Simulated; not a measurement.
# Charge state 0 of B_Al in AlN (F-43m)

Aim: the structure, spin and electronic states of B_Al in AlN (F-43m) with charge 0. The model is a cell of 54 host atoms with 1 Al taken out and 1 B put in.

Method: plane-wave PAW DFT, r2SCAN; relaxation and single points of a defect supercell.

**1. Set-up**

The cell holds 54 atoms: 26 Al, 27 N and 1 B. Cell: a = 9.269 Å, b = 9.269 Å, c = 9.269 Å, α = 60.0°, β = 60.0°, γ = 60.0°. It derives from AlN (space group F-43m). Nearest the centre at fractional (0.333, 0.667, 0.667): B35 at 0.00 Å, N34 at 1.89 Å, N30 at 1.89 Å, N18 at 1.89 Å, N36 at 1.89 Å, Al23 at 3.09 Å, Al31 at 3.09 Å, Al5 at 3.09 Å.

Coordinates:

```xyz
54
Lattice="0.0000 6.5542 6.5542 6.5542 0.0000 6.5542 6.5542 6.5542 0.0000" Properties=species:S:1:pos:R:3 pbc="T T T"
Al    0.0000    0.0000    0.0000
N     1.0924    1.0924    1.0924
Al    2.1847    2.1847    0.0000
N     3.2771    3.2771    1.0924
Al    4.3695    4.3695    0.0000
N     5.4618    5.4618    1.0924
Al    2.1847    0.0000    2.1847
N     3.2771    1.0924    3.2771
Al    4.3695    2.1847    2.1847
N     5.4618    3.2771    3.2771
Al    6.5542    4.3695    2.1847
N     7.6466    5.4618    3.2771
Al    4.3695    0.0000    4.3695
N     5.4618    1.0924    5.4618
Al    6.5542    2.1847    4.3695
N     7.6466    3.2771    5.4618
Al    8.7389    4.3695    4.3695
N     9.8313    5.4618    5.4618
Al    0.0000    2.1847    2.1847
N     1.0924    3.2771    3.2771
Al    2.1847    4.3695    2.1847
N     3.2771    5.4618    3.2771
Al    4.3695    6.5542    2.1847
N     5.4618    7.6466    3.2771
Al    2.1847    2.1847    4.3695
N     3.2771    3.2771    5.4618
Al    4.3695    4.3695    4.3695
N     5.4618    5.4618    5.4618
Al    6.5542    6.5542    4.3695
N     7.6466    7.6466    5.4618
Al    4.3695    2.1847    6.5542
N     5.4618    3.2771    7.6466
Al    6.5542    4.3695    6.5542
N     7.6466    5.4618    7.6466
B     8.7389    6.5542    6.5542
N     9.8313    7.6466    7.6466
Al    0.0000    4.3695    4.3695
N     1.0924    5.4618    5.4618
Al    2.1847    6.5542    4.3695
N     3.2771    7.6466    5.4618
Al    4.3695    8.7389    4.3695
N     5.4618    9.8313    5.4618
Al    2.1847    4.3695    6.5542
N     3.2771    5.4618    7.6466
Al    4.3695    6.5542    6.5542
N     5.4618    7.6466    7.6466
Al    6.5542    8.7389    6.5542
N     7.6466    9.8313    7.6466
Al    4.3695    4.3695    8.7389
N     5.4618    5.4618    9.8313
Al    6.5542    6.5542    8.7389
N     7.6466    7.6466    9.8313
Al    8.7389    8.7389    8.7389
N     9.8313    9.8313    9.8313
```

Screening for the image-charge correction: ε∞ = 4.64, ε0 = 8.51, computed on the host (DFPT, PBEsol, on the r2SCAN cell), and a cell off the functional's own equilibrium shifts the ionic part.

The cell's shortest repeat is 9.3 Å.

**2. Relaxation, r2SCAN**

Random displacements of about 0.05 Å break the site symmetry at the start, so that the relaxation can reach a distorted minimum if there is one. Forces are taken at one point at (¼, ¼, ¼).

File q0.relax/input.yaml:

```yaml
crystal:
  lattice:
    - [0.0, 6.55418986, 6.55418986]
    - [6.55418986, 0.0, 6.55418986]
    - [6.55418986, 6.55418986, 0.0]
  atoms:
    - { symbol: Al, position: [0.0, 0.0, 0.0] }
    - { symbol: "N", position: [0.08333333, 0.08333333, 0.08333333] }
    - { symbol: Al, position: [0.0, 0.0, 0.33333333] }
    - { symbol: "N", position: [0.08333333, 0.08333333, 0.41666667] }
    - { symbol: Al, position: [0.0, 0.0, 0.66666667] }
    - { symbol: "N", position: [0.08333333, 0.08333333, 0.75] }
    - { symbol: Al, position: [0.0, 0.33333333, 0.0] }
    - { symbol: "N", position: [0.08333333, 0.41666667, 0.08333333] }
    - { symbol: Al, position: [0.0, 0.33333333, 0.33333333] }
    - { symbol: "N", position: [0.08333333, 0.41666667, 0.41666667] }
    - { symbol: Al, position: [0.0, 0.33333333, 0.66666667] }
    - { symbol: "N", position: [0.08333333, 0.41666667, 0.75] }
    - { symbol: Al, position: [0.0, 0.66666667, 0.0] }
    - { symbol: "N", position: [0.08333333, 0.75, 0.08333333] }
    - { symbol: Al, position: [0.0, 0.66666667, 0.33333333] }
    - { symbol: "N", position: [0.08333333, 0.75, 0.41666667] }
    - { symbol: Al, position: [0.0, 0.66666667, 0.66666667] }
    - { symbol: "N", position: [0.08333333, 0.75, 0.75] }
    - { symbol: Al, position: [0.33333333, 0.0, 0.0] }
    - { symbol: "N", position: [0.41666667, 0.08333333, 0.08333333] }
    - { symbol: Al, position: [0.33333333, 0.0, 0.33333333] }
    - { symbol: "N", position: [0.41666667, 0.08333333, 0.41666667] }
    - { symbol: Al, position: [0.33333333, 0.0, 0.66666667] }
    - { symbol: "N", position: [0.41666667, 0.08333333, 0.75] }
    - { symbol: Al, position: [0.33333333, 0.33333333, 0.0] }
    - { symbol: "N", position: [0.41666667, 0.41666667, 0.08333333] }
    - { symbol: Al, position: [0.33333333, 0.33333333, 0.33333333] }
    - { symbol: "N", position: [0.41666667, 0.41666667, 0.41666667] }
    - { symbol: Al, position: [0.33333333, 0.33333333, 0.66666667] }
    - { symbol: "N", position: [0.41666667, 0.41666667, 0.75] }
    - { symbol: Al, position: [0.33333333, 0.66666667, 0.0] }
    - { symbol: "N", position: [0.41666667, 0.75, 0.08333333] }
    - { symbol: Al, position: [0.33333333, 0.66666667, 0.33333333] }
    - { symbol: "N", position: [0.41666667, 0.75, 0.41666667] }
    - { symbol: B, position: [0.33333333, 0.66666667, 0.66666667] }
    - { symbol: "N", position: [0.41666667, 0.75, 0.75] }
    - { symbol: Al, position: [0.66666667, 0.0, 0.0] }
    - { symbol: "N", position: [0.75, 0.08333333, 0.08333333] }
    - { symbol: Al, position: [0.66666667, 0.0, 0.33333333] }
    - { symbol: "N", position: [0.75, 0.08333333, 0.41666667] }
    - { symbol: Al, position: [0.66666667, 0.0, 0.66666667] }
    - { symbol: "N", position: [0.75, 0.08333333, 0.75] }
    - { symbol: Al, position: [0.66666667, 0.33333333, 0.0] }
    - { symbol: "N", position: [0.75, 0.41666667, 0.08333333] }
    - { symbol: Al, position: [0.66666667, 0.33333333, 0.33333333] }
    - { symbol: "N", position: [0.75, 0.41666667, 0.41666667] }
    - { symbol: Al, position: [0.66666667, 0.33333333, 0.66666667] }
    - { symbol: "N", position: [0.75, 0.41666667, 0.75] }
    - { symbol: Al, position: [0.66666667, 0.66666667, 0.0] }
    - { symbol: "N", position: [0.75, 0.75, 0.08333333] }
    - { symbol: Al, position: [0.66666667, 0.66666667, 0.33333333] }
    - { symbol: "N", position: [0.75, 0.75, 0.41666667] }
    - { symbol: Al, position: [0.66666667, 0.66666667, 0.66666667] }
    - { symbol: "N", position: [0.75, 0.75, 0.75] }
  host:
    repeats: [3, 3, 3]
    atoms:
      - { symbol: Al, position: [0.0, 0.0, 0.0] }
      - { symbol: "N", position: [0.25, 0.25, 0.25] }
basis:
  ecutwfc: 500
  xc_grid: 2
hamiltonian:
  xc: r2scan
  pseudopotentials: { kind: paw, paw: { folder: soft_1 } }
kpoints:
  mp_grid: { grid: [1, 1, 1], shift: [0.25, 0.25, 0.25] }
scf:
  occupations: { method: fixed }
  max_iter: 60
output:
  forces: true
  charged_corrections:
    epsilon: 4.64
    static_epsilon: 8.51
    defect_position: [0.333333, 0.666667, 0.666667]
relax:
  f_tol: 0.02
  max_steps: 80
  random_displacement: { amplitude: 0.05, seed: 9070 }
checkpoint:
  write: "../q0.relax.run"
  compress: false
  write_wavefunctions: true
  write_every: 100000
```

The run is started by

```console
$ dft run input.yaml --threads 4 --pin off --max-ram 7536MiB --backend cpu --events-out ev --progress --plain --runs-dir out
```

Numbers of over 12 decimals in the logs are rounded to 6 here.

The log of the run:

```text
[... repeated set-up lines and file paths are left out, and long positions are rounded to six places ...]
Engine: dft, aarch64-unknown-linux-gnu
Pseudopotentials: kind: paw
Pseudopotential: Al, paw, valence charge 3, recommended cutoff 500 eV (meta_gga), soft_1/Al.paw
Pseudopotential: N, paw, valence charge 5, recommended cutoff 500 eV (meta_gga), soft_1/N.paw
Pseudopotential: B, paw, valence charge 3, recommended cutoff 500 eV (meta_gga), soft_1/B.paw
Functional definition: r2SCAN
  parameter k0 = 0.174
  parameter k1 = 0.065
  parameter a1 = 4.9479
  exchange = r2scan_x(k0 = k0, k1 = k1, a1 = a1)
  correlation = r2scan_c
Crystal: 54 atoms, lattice volume = 563.102 Å³
Basis set: ecut = 500 eV, 14331 PW (Γ), exchange–correlation on 144×144×144 points (8 copies of the dense FFT grid, shifted against one another)
Bands: 162, of which v1, the nominal top of the filled ones, is band 108 counted from 1 (107 counted from 0)
Symmetry: 1 space group operations
k-points: 1
Non-local potential: Al, projectors of the file, l = 0: 2, l = 1: 2, l = 2: 1
Non-local potential: N, projectors of the file, l = 0: 2, l = 1: 2, l = 2: 1
Non-local potential: B, projectors of the file, l = 0: 2, l = 1: 2, l = 2: 1
PAW form: soft (Blöchl's): semilocal exchange-correlation on the pseudo side does not see the compensation charge
PAW frozen core: Al, regenerated for the run's functional (the file was generated under x = pbe(κ = 0.804, μ = 0.219515), c = pbe(β = 0.066725))
PAW frozen core: N, regenerated for the run's functional (the file was generated under x = pbe(κ = 0.804, μ = 0.219515), c = pbe(β = 0.066725))
PAW frozen core: B, regenerated for the run's functional (the file was generated under x = pbe(κ = 0.804, μ = 0.219515), c = pbe(β = 0.066725))
PAW one-centre angular grid: Al, 302 points (default); XC on 160 Gauss nodes
PAW one-centre angular grid: N, 302 points (default); XC on 160 Gauss nodes
PAW one-centre angular grid: B, 302 points (default); XC on 223 of its mesh's 2233 points in the sphere
Initial density: superposition of atomic densities (chi_scale 0.1, normalization cell, long waves kept (reshape's long-wave potential 0.06 eV rms))
Initial wavefunctions: pseudopotential atomic-orbital guess
Functional: x = r2scan, c = r2scan; τ floored in thin density (d = 2e-4 eV/Å³)
SCF iter   1: F=—  HF=-24704.772838 eV  |F-HF|=—  |Δ(HF+E_count)|=         —  Δρ=1.36e-1  dr2=1.29e2  dr2_τ=1.47e1  ethr=3.10e-3  ⟨swp⟩=5.0  Hψ=527  notcnv=0  defer=50
preconditioner: auto → Resta (q_TF=auto, 2.326 Å⁻¹)  ε∞=3.3  [insulator: Δε(μ)=5.448 eV  Ē_g=15.201 eV  n_scr=112 (ndim 8)  ℏωp=23.0 eV  f_vac=0.000  ε∞_Penn≈3.3]
SCF iter   2: F=—  HF=-24673.317124 eV  |F-HF|=—  |Δ(HF+E_count)|=    3.15e1  Δρ=4.81e-2  dr2=8.72e0  dr2_τ=2.85e0  ethr=3.10e-3  ⟨swp⟩=4.0  Hψ=356  notcnv=0  defer=50
SCF iter   3: F=—  HF=-24675.889494 eV  |F-HF|=—  |Δ(HF+E_count)|=    2.57e0  Δρ=2.45e-2  dr2=2.16e0  dr2_τ=1.16e-1  ethr=3.10e-3  ⟨swp⟩=3.0  Hψ=233  notcnv=0  defer=50
SCF iter   4: F=—  HF=-24676.170114 eV  |F-HF|=—  |Δ(HF+E_count)|=   2.81e-1  Δρ=2.69e-3  dr2=3.27e-2  dr2_τ=5.39e-3  ethr=1.00e-3  ⟨swp⟩=3.0  Hψ=223  notcnv=0  defer=50
SCF iter   5: F=—  HF=-24676.168383 eV  |F-HF|=—  |Δ(HF+E_count)|=   1.73e-3  Δρ=1.04e-3  dr2=5.48e-3  dr2_τ=9.02e-4  ethr=1.51e-5  ⟨swp⟩=3.0  Hψ=220  notcnv=0  defer=52
SCF iter   6: F=—  HF=-24676.167938 eV  |F-HF|=—  |Δ(HF+E_count)|=   4.45e-4  Δρ=2.41e-4  dr2=3.67e-4  dr2_τ=3.52e-5  ethr=2.53e-6  ⟨swp⟩=2.0  Hψ=251  notcnv=0  defer=52
SCF iter   7: F=—  HF=-24676.168006 eV  |F-HF|=—  |Δ(HF+E_count)|=   6.77e-5  Δρ=7.40e-5  dr2=3.10e-5  dr2_τ=2.53e-6  ethr=1.70e-7  ⟨swp⟩=2.0  Hψ=195  notcnv=0  defer=52
SCF iter   8: F=-24676.168005 eV  HF=-24676.168011 eV  |F-HF|=5.47e-6  |Δ(HF+E_count)|=   5.32e-6  Δρ=3.70e-5  dr2=7.47e-6  dr2_τ=1.19e-6  ethr=4.63e-9  ⟨swp⟩=4.0  Hψ=460  notcnv=0
SCF 1 converged in 8 iterations: F = -24676.168005 eV  dr2 = 7.47e-6
  greatest PAW one-centre occupation: 0.798 electrons in one spin orbital (limit 2), on the N atom at site 27 (counted from 0), in its partial waves of l = 0
relax step   1: F+E_penalty+E_count = -24676.16800550 eV  Δ(F+E_penalty+E_count) = +0.000e0 eV  max|allowed force component| = 2.746e0 eV/Å  Δτ_max = 0.0000 Å  (8 SCF iters, dr2 threshold 1.00e-5 eV, accepted)
[... the SCF cycles and remarks between the steps are left out from here to the last step ...]
relax step   2: F+E_penalty+E_count = -24678.07063995 eV  Δ(F+E_penalty+E_count) = -1.903e0 eV  max|allowed force component| = 1.526e0 eV/Å  Δτ_max = 0.1377 Å  (6 SCF iters, dr2 threshold 1.00e-4 eV, accepted)
relax step   3: F+E_penalty+E_count = -24678.79593654 eV  Δ(F+E_penalty+E_count) = -7.253e-1 eV  max|allowed force component| = 2.792e-1 eV/Å  Δτ_max = 0.1236 Å  (6 SCF iters, dr2 threshold 1.00e-4 eV, accepted)
relax step   4: F+E_penalty+E_count = -24678.81140270 eV  Δ(F+E_penalty+E_count) = -1.547e-2 eV  max|allowed force component| = 8.900e-2 eV/Å  Δτ_max = 0.0205 Å  (5 SCF iters, dr2 threshold 4.87e-6 eV, accepted)
relax step   5: F+E_penalty+E_count = -24678.80947561 eV  Δ(F+E_penalty+E_count) = +1.927e-3 eV  max|allowed force component| = 9.042e-2 eV/Å  Δτ_max = 0.0096 Å  (6 SCF iters, dr2 threshold 4.95e-7 eV, rejected (line search))
SCF iter   1: F=—  HF=-24678.813911 eV  |F-HF|=—  |Δ(HF+E_count)|=         —  Δρ=4.56e-4  dr2=1.27e-3  dr2_τ=3.65e-3  ethr=6.07e-6  ⟨swp⟩=5.0  Hψ=324  notcnv=0  defer=52
SCF iter   2: F=—  HF=-24678.813684 eV  |F-HF|=—  |Δ(HF+E_count)|=   2.27e-4  Δρ=2.50e-4  dr2=3.73e-4  dr2_τ=4.86e-6  ethr=5.88e-7  ⟨swp⟩=3.0  Hψ=257  notcnv=0  defer=52
SCF iter   3: F=—  HF=-24678.813589 eV  |F-HF|=—  |Δ(HF+E_count)|=   9.55e-5  Δρ=6.27e-5  dr2=1.72e-5  dr2_τ=3.73e-6  ethr=1.73e-7  ⟨swp⟩=2.0  Hψ=218  notcnv=0  defer=50
SCF iter   4: F=—  HF=-24678.813338 eV  |F-HF|=—  |Δ(HF+E_count)|=   2.51e-4  Δρ=2.36e-5  dr2=1.80e-6  dr2_τ=1.76e-7  ethr=7.99e-9  ⟨swp⟩=2.0  Hψ=220  notcnv=0  defer=50
SCF iter   5: F=—  HF=-24678.813339 eV  |F-HF|=—  |Δ(HF+E_count)|=   9.42e-7  Δρ=5.52e-6  dr2=1.69e-7  dr2_τ=1.25e-8  ethr=8.32e-10  ⟨swp⟩=2.0  Hψ=218  notcnv=0  defer=50
SCF iter   6: F=-24678.813339 eV  HF=-24678.813339 eV  |F-HF|=7.33e-9  |Δ(HF+E_count)|=   3.05e-9  Δρ=1.59e-6  dr2=1.40e-8  dr2_τ=1.60e-9  ethr=4.63e-11  ⟨swp⟩=3.0  Hψ=382  notcnv=0
SCF 6 converged in 6 iterations: F = -24678.813339 eV  dr2 = 1.40e-8
relax step   6: F+E_penalty+E_count = -24678.81333890 eV  Δ(F+E_penalty+E_count) = -1.936e-3 eV  max|allowed force component| = 9.125e-3 eV/Å  Δτ_max = 0.0046 Å  (6 SCF iters, accepted)
NSCF: frozen V_eff on 1 k-points
the band table was solved once a step of the walk had ended and its energy, with any forces and stress, was formed, with the checks that follow a solve (966 applications of the Hamiltonian). They found nothing against the state; [...]
iter 1 solved again at ethr=6.47e-12 eV; its pass at ethr=3.10e-3 eV (dr2=1.40e-8 eV) is discarded
SCF iter   1: F=—  HF=-24678.813339 eV  |F-HF|=—  |Δ(HF+E_count)|=         —  Δρ=1.59e-6  dr2=1.40e-8  dr2_τ=1.60e-9  ethr=6.47e-12  ⟨swp⟩=1.0  Hψ=453  notcnv=0
SCF iter   2: F=-24678.813339 eV  HF=-24678.813339 eV  |F-HF|=2.47e-10  |Δ(HF+E_count)|=   2.20e-9  Δρ=6.41e-7  dr2=2.26e-9  dr2_τ=2.54e-10  ethr=6.47e-12  ⟨swp⟩=3.0  Hψ=355  notcnv=0
SCF 7 converged in 2 iterations: F = -24678.813339 eV  dr2 = 2.26e-9
NSCF: frozen V_eff on 1 k-points
the band table was solved once a step of the walk had ended and its energy, with any forces and stress, was formed, with the checks that follow a solve (638 applications of the Hamiltonian). They found nothing against the state; [...]
SCF converged after 2 iterations
Free energy (F): -24678.813339 eV
Harris-Foulkes:  -24678.813339 eV  (|F-HF|=2.47e-10)
Internal energy: -24678.813339 eV  (E = F + TS)
E sigma→0 (E₀):  -24678.813339 eV
Fermi energy:    6.656786 eV
--- Per-component energies (eV) ---
  E_band       = 294.486675
  E_kinetic    = 4267.011873
  E_local      = -5734.165455  (includes V_loc(G=0)·N_el)
  E_nonlocal   = 1170.184227
  E_hartree    = 2131.414849
  E_xc         = -2587.827618
  E_vxc        = -3180.617120  (∫ρ·V_xc dr)
  E_paw        = -15936.584234  (= ΣΔE_a)
  E_vpaw       = -660.747196  (= ΣTr[D̂ρ^β])
  E_aug_tail   = -0.000110  (compensation charges beyond the density's cutoff)
  E_vtau       = 169.990741  (kinetic-family band-sum trace: ∫τ·v_τ [+ j·A + Jᵃ·Aᵃ] dr)
  E_ewald      = -7986.467367
  E_core_change = -2.379502  (= ΣΔE_core)
  E_smearing   = -0.000000  (= −TS)
  E_closure    = 0.000000  (closes the sum)
  Σ components = -24678.813339   (vs F -24678.813339, Δ=0.00e0)
--- Forces (eV/Å), atoms counted from 1 ---
  atom   1  Al    -0.00098864    -0.00085939     0.00102314
  atom   2  N      0.00096906     0.00174383    -0.00252825
  [... 2 atoms left out ...]
  atom   5  Al    -0.00478404     0.00107642     0.00149491
  [... 7 atoms left out ...]
  atom  13  Al    -0.00377855     0.00035133     0.00134967
  [... 4 atoms left out ...]
  atom  18  N     -0.00549728     0.00243949     0.00911968
  [... 4 atoms left out ...]
  atom  23  Al    -0.00340394     0.00057045    -0.00200902
  [... 6 atoms left out ...]
  atom  30  N     -0.00276096    -0.00605379     0.00355260
  atom  31  Al    -0.00258247    -0.00356771    -0.00113983
  [... 2 atoms left out ...]
  atom  34  N      0.00604513     0.00442172    -0.00729976
  atom  35  B      0.00784872     0.00083620     0.00158885
  atom  36  N     -0.00612165    -0.00512193     0.00000642
  [... 16 atoms left out ...]
  atom  53  Al    -0.00139683    -0.00226664    -0.00192545
  [... 1 atom left out ...]
  max |Σ_I F_I| component: 2.23e-3 eV/Å
--- Band table (eV) ---
  k-point 0: bands = ["-9.0474", "-8.3331", "-8.0004", "-7.8217", [... 154 left out ...] "17.8454", "17.8775", "18.2419", "18.2439"]
--- Relaxed structure (6 steps of the walk, 5 accepted, 0 SCFs on fresh bases) ---
  F+E_penalty+E_count = -24678.81333890 eV   max|allowed force component| = 9.125e-3 eV/Å
  atoms:
    - { symbol: Al, position: [-0.000170, 6.942319161181877e-5, 0.000258] }
    - { symbol: N, position: [0.083226, 0.083604, 0.083728] }
    [... 2 atoms left out ...]
    - { symbol: Al, position: [0.005230, -0.003518, 0.665894] }
    [... 7 atoms left out ...]
    - { symbol: Al, position: [0.005221, 0.665721, -0.003316] }
    [... 4 atoms left out ...]
    - { symbol: N, position: [0.109278, 0.741669, 0.741904] }
    [... 4 atoms left out ...]
    - { symbol: Al, position: [0.332323, -0.003629, 0.665905] }
    [... 6 atoms left out ...]
    - { symbol: N, position: [0.408246, 0.442775, 0.741888] }
    - { symbol: Al, position: [0.332325, 0.665732, -0.003426] }
    [... 2 atoms left out ...]
    - { symbol: N, position: [0.408294, 0.741697, 0.442878] }
    - { symbol: B, position: [0.333100, 0.666421, 0.666655] }
    - { symbol: N, position: [0.408052, 0.741462, 0.741687] }
    [... 16 atoms left out ...]
    - { symbol: Al, position: [0.662957, 0.665750, 0.665914] }
    [... 1 atom left out ...]
```

Wall time 51 s (4 threads of Arm Neoverse V1, shared host); peak memory 1.2 GiB.

Relaxation path:

| step | energy less that of the first step (eV) | largest force component (eV/Å) |
| --- | --- | --- |
| 1 | 0.0000 | 2.7458 |
| 2 | -1.9026 | 1.5256 |
| 3 | -2.6279 | 0.2792 |
| 4 | -2.6434 | 0.0890 |
| 5 | -2.6415 | 0.0904 |
| 6 | -2.6453 | 0.0091 |

Relaxation step 5 was tried and not accepted.

The atoms that moved most (Å, from the sites as typed, ahead of the random displacement, the mean shift of all atoms taken out):

| atom | dx | dy | dz | length |
| --- | --- | --- | --- | --- |
| N30 | 0.116 | -0.110 | 0.115 | 0.197 |
| N34 | 0.115 | 0.115 | -0.110 | 0.197 |
| N18 | -0.110 | 0.115 | 0.115 | 0.196 |
| N36 | -0.113 | -0.113 | -0.113 | 0.195 |
| Al23 | -0.031 | -0.013 | -0.031 | 0.046 |
| Al53 | -0.013 | -0.031 | -0.031 | 0.046 |
| Al31 | -0.031 | -0.031 | -0.013 | 0.045 |
| Al47 | 0.028 | -0.031 | 0.011 | 0.043 |

The largest force component ends at 0.0091 eV/Å, within the tolerance of 0.02 eV/Å. The energy fell by 2.65 eV, counted from the randomly displaced start.

Neighbours of B35 at the end:

| atom | distance (Å) |
| --- | --- |
| N30 | 1.693 |
| N34 | 1.694 |
| N18 | 1.694 |
| N36 | 1.703 |
| Al29 | 3.045 |
| Al17 | 3.046 |
| Al33 | 3.046 |
| Al47 | 3.048 |
| Al25 | 3.049 |
| Al51 | 3.049 |
| Al13 | 3.049 |
| Al5 | 3.049 |
| Al21 | 3.049 |
| Al53 | 3.051 |
| Al23 | 3.051 |
| Al31 | 3.051 |

[end of part 1 of 2]

[Logs are printed without paths, hosts, clocks, repeated set-up lines and the standing remarks that a program may print on its own settings, such as how far it seeks lower states.]

[Hosts, paths, dates, database ids (printed as entryN), source tags and the programs' standing remarks are cut or masked in the printed files.]

[A defect's name tells the site on which it was built; relaxed atoms can leave that site.]

[For some hosts the program warned that the k-mesh of the response run may be too coarse for force constants and the static dielectric constant; such warnings are not shown here.]
